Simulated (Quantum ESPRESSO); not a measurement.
**Easy axis of CrSe2 with Quantum ESPRESSO**

Aim: the energy of CrSe2 with its moments along several crystal axes.

Method: PBEsol; plane waves with PseudoDojo 0.4.1 SR PBEsol standard potentials, then spin–orbit coupling on the fully relativistic files of the same set, in Quantum ESPRESSO 7.5.

Most raw output is cut from this account.

### Step 1. The structure

It takes space group P-3m1 (No. 164, trigonal). The conventional cell has a = 3.528 Å, b = 3.528 Å, c = 5.773 Å, α = 90.00°, β = 90.00°, γ = 120.00°. Nearest to Cr lie 6 Se at 2.49 Å. Se has 3 Cr at 2.49 Å nearest. Farther neighbours and most contacts between anions are not listed.

The cell comes from Materials Project 2023-11-01, a database of computed structures, and need not be the stable phase.

### Step 2. Collinear run on scalar-relativistic files

File pw.in:

```
&CONTROL
  calculation = 'scf'
  prefix = 'pwscf'
  outdir = './tmp'
  pseudo_dir = './pseudo'
  disk_io = 'low'
/
&SYSTEM
  ibrav = 0
  celldm(1) = 8
  nat = 3
  ntyp = 2
  ecutwfc = 94
  nbnd = 33
  occupations = 'smearing'
  smearing = 'fd'
  degauss = 0.00734986
  nspin = 2
  starting_magnetization(1) = 0.2143
  starting_magnetization(2) = 0
/
&ELECTRONS
  conv_thr = 6d-11
  electron_maxstep = 150
  mixing_beta = 0.3
/
ATOMIC_SPECIES
Cr     51.9961 Cr.upf
Se     78.9710 Se.upf
CELL_PARAMETERS alat
   0.8333847648077    0.0000000000000    0.0000000000000
  -0.4166923824039    0.7217323774408    0.0000000000000
   0.0000000000000    0.0000000000000    1.3636799600999
ATOMIC_POSITIONS crystal
Cr      0.0000000000    0.0000000000    0.0000000000
Se      0.6666666700    0.3333333300    0.7528510100
Se      0.3333333300    0.6666666700    0.2471489900
K_POINTS automatic
8 8 4 0 0 0
```

Started as:

```sh
$ OMP_NUM_THREADS=1 mpirun -n 4 pw.x -nk 4 -in pw.in > pw.out
```

The job ended after 94 s (4 MPI ranks of Arm Neoverse V1, shared host; peak memory 0.63 GiB; 6.2 min of CPU time).

Spin moment in the atom's sphere by atom:

| atom | spin moment in the atom's sphere (μB) |
| --- | --- |
| Cr1 | 2.43 |
| Se2 | -0.17 |
| Se3 | -0.17 |

Numbers from this step:

* smearing term TS: 0.06048 eV
* magnetization: 2.21 μB
* absolute magnetization: 3.175 μB
* final state: ferromagnetic

### Step 3. One pass along [001] on 10×10×5

Each pass runs in a folder of its own that holds a copy of a collinear save from that input. The collinear spin density is turned to the axis, and its potential is diagonalised once with spin–orbit coupling on fully relativistic PseudoDojo files; the sums over occupied states, with the smearing term, are then compared.

File pass.in:

```
&CONTROL
  calculation = 'nscf'
  prefix = 'pwscf'
  outdir = './tmp'
  pseudo_dir = './pseudo_fr'
  disk_io = 'nowf'
/
&SYSTEM
  ibrav = 0
  celldm(1) = 8
  nat = 3
  ntyp = 2
  ecutwfc = 94
  nbnd = 62
  occupations = 'smearing'
  smearing = 'fd'
  degauss = 0.00734986
  noncolin = .true.
  lspinorb = .true.
  lforcet = .true.
  starting_magnetization(1) = 0.2143
  angle1(1) = 0
  angle2(1) = 0
  starting_magnetization(2) = 0
  angle1(2) = 0
  angle2(2) = 0
/
&ELECTRONS
  conv_thr = 6d-11
  electron_maxstep = 150
  mixing_beta = 0.3
  startingpot = 'file'
  startingwfc = 'random'
  diago_thr_init = 1d-09
  diago_full_acc = .true.
/
ATOMIC_SPECIES
Cr     51.9961 Cr.upf
Se     78.9710 Se.upf
CELL_PARAMETERS alat
   0.8333847648077    0.0000000000000    0.0000000000000
  -0.4166923824039    0.7217323774408    0.0000000000000
   0.0000000000000    0.0000000000000    1.3636799600999
ATOMIC_POSITIONS crystal
Cr      0.0000000000    0.0000000000    0.0000000000
Se      0.6666666700    0.3333333300    0.7528510100
Se      0.3333333300    0.6666666700    0.2471489900
K_POINTS automatic
10 10 5 0 0 0
```

Started as:

```sh
$ OMP_NUM_THREADS=1 mpirun -n 4 pw.x -nk 4 -in pass.in > pass.out
```

Elapsed: 4.7 min, on 4 MPI ranks; peak memory 0.58 GiB.

### Step 4. One pass along [100] on 10×10×5

Changes to pass.in since step 3:

```diff
@@ -21,6 +21,6 @@
   starting_magnetization(1) = 0.2143
-  angle1(1) = 0
+  angle1(1) = 90
   angle2(1) = 0
   starting_magnetization(2) = 0
-  angle1(2) = 0
+  angle1(2) = 90
   angle2(2) = 0
```

Run time: 11 min. Hardware: 4 MPI ranks; peak memory 0.59 GiB.

### Step 5. The smearing term

The sum of energies times occupations is what pw.x prints as eband (for fewer than 100 k points). With Fermi–Dirac smearing the quantity to compare holds −TS as well, computed here from the energies and weights in the run's XML file (meV a cell, from the first axis, mesh 10×10×5):

| axis | plain sum | −TS | free energy |
| --- | --- | --- | --- |
| [001] | 0.0000 | 0.0000 | 0.0000 |
| [100] | -0.3570 | 0.0855 | -0.2715 |

### Step 6. The axes together

A pass yields neither state nor moment: for the force theorem these columns are the collinear run's. Anisotropy, by row:

```csv
way,mesh,axis,state,energy less the first axis' (meV a primitive cell),largest spin moment (μB),CPU time (s)
force theorem,10x10x5,[001],ferromagnetic,0,2.433,1125
force theorem,10x10x5,[100],ferromagnetic,-0.2715,2.433,2650
```

### Step 7. Summary of results

```yaml
state: ferromagnetic
largest_spin_moment: 2.43 μB
easy_axis_of_those_tried_on_this_mesh: not resolved
energy_along_100_less_001_force_theorem: -0.271 meV a primitive cell, -0.70 MJ/m³
```

What this shows: On 10×10×5, leaving out the smearing term would shift a difference by 0.086 meV, against 0.27 meV for the largest. Differences this small usually change with the mesh, so the easy axis is taken as not resolved. One mesh cannot show that the size is converged, and with itinerant moments even the sign can change with the mesh. Shape anisotropy is not included. The moments were started parallel in the primitive cell; if the crystal orders otherwise, its anisotropy is another. Energies are free energies at an electronic temperature of 1160 K, which lowers moments and differences where the moments are itinerant.

[Logs and program files are shortened in this print: banners, set-up blocks, solver, clock and traceback lines can be left out without a mark of their own.]

[Logs are printed without paths, hosts, clocks, repeated set-up lines and the standing remarks that a program may print on its own settings, such as how far it seeks lower states.]

[Hosts, paths, dates, database ids (printed as entryN), source tags and the programs' standing remarks are cut or masked in the printed files.]

[Where a cell is said to come from a database of computed structures, the database is the Materials Project.]
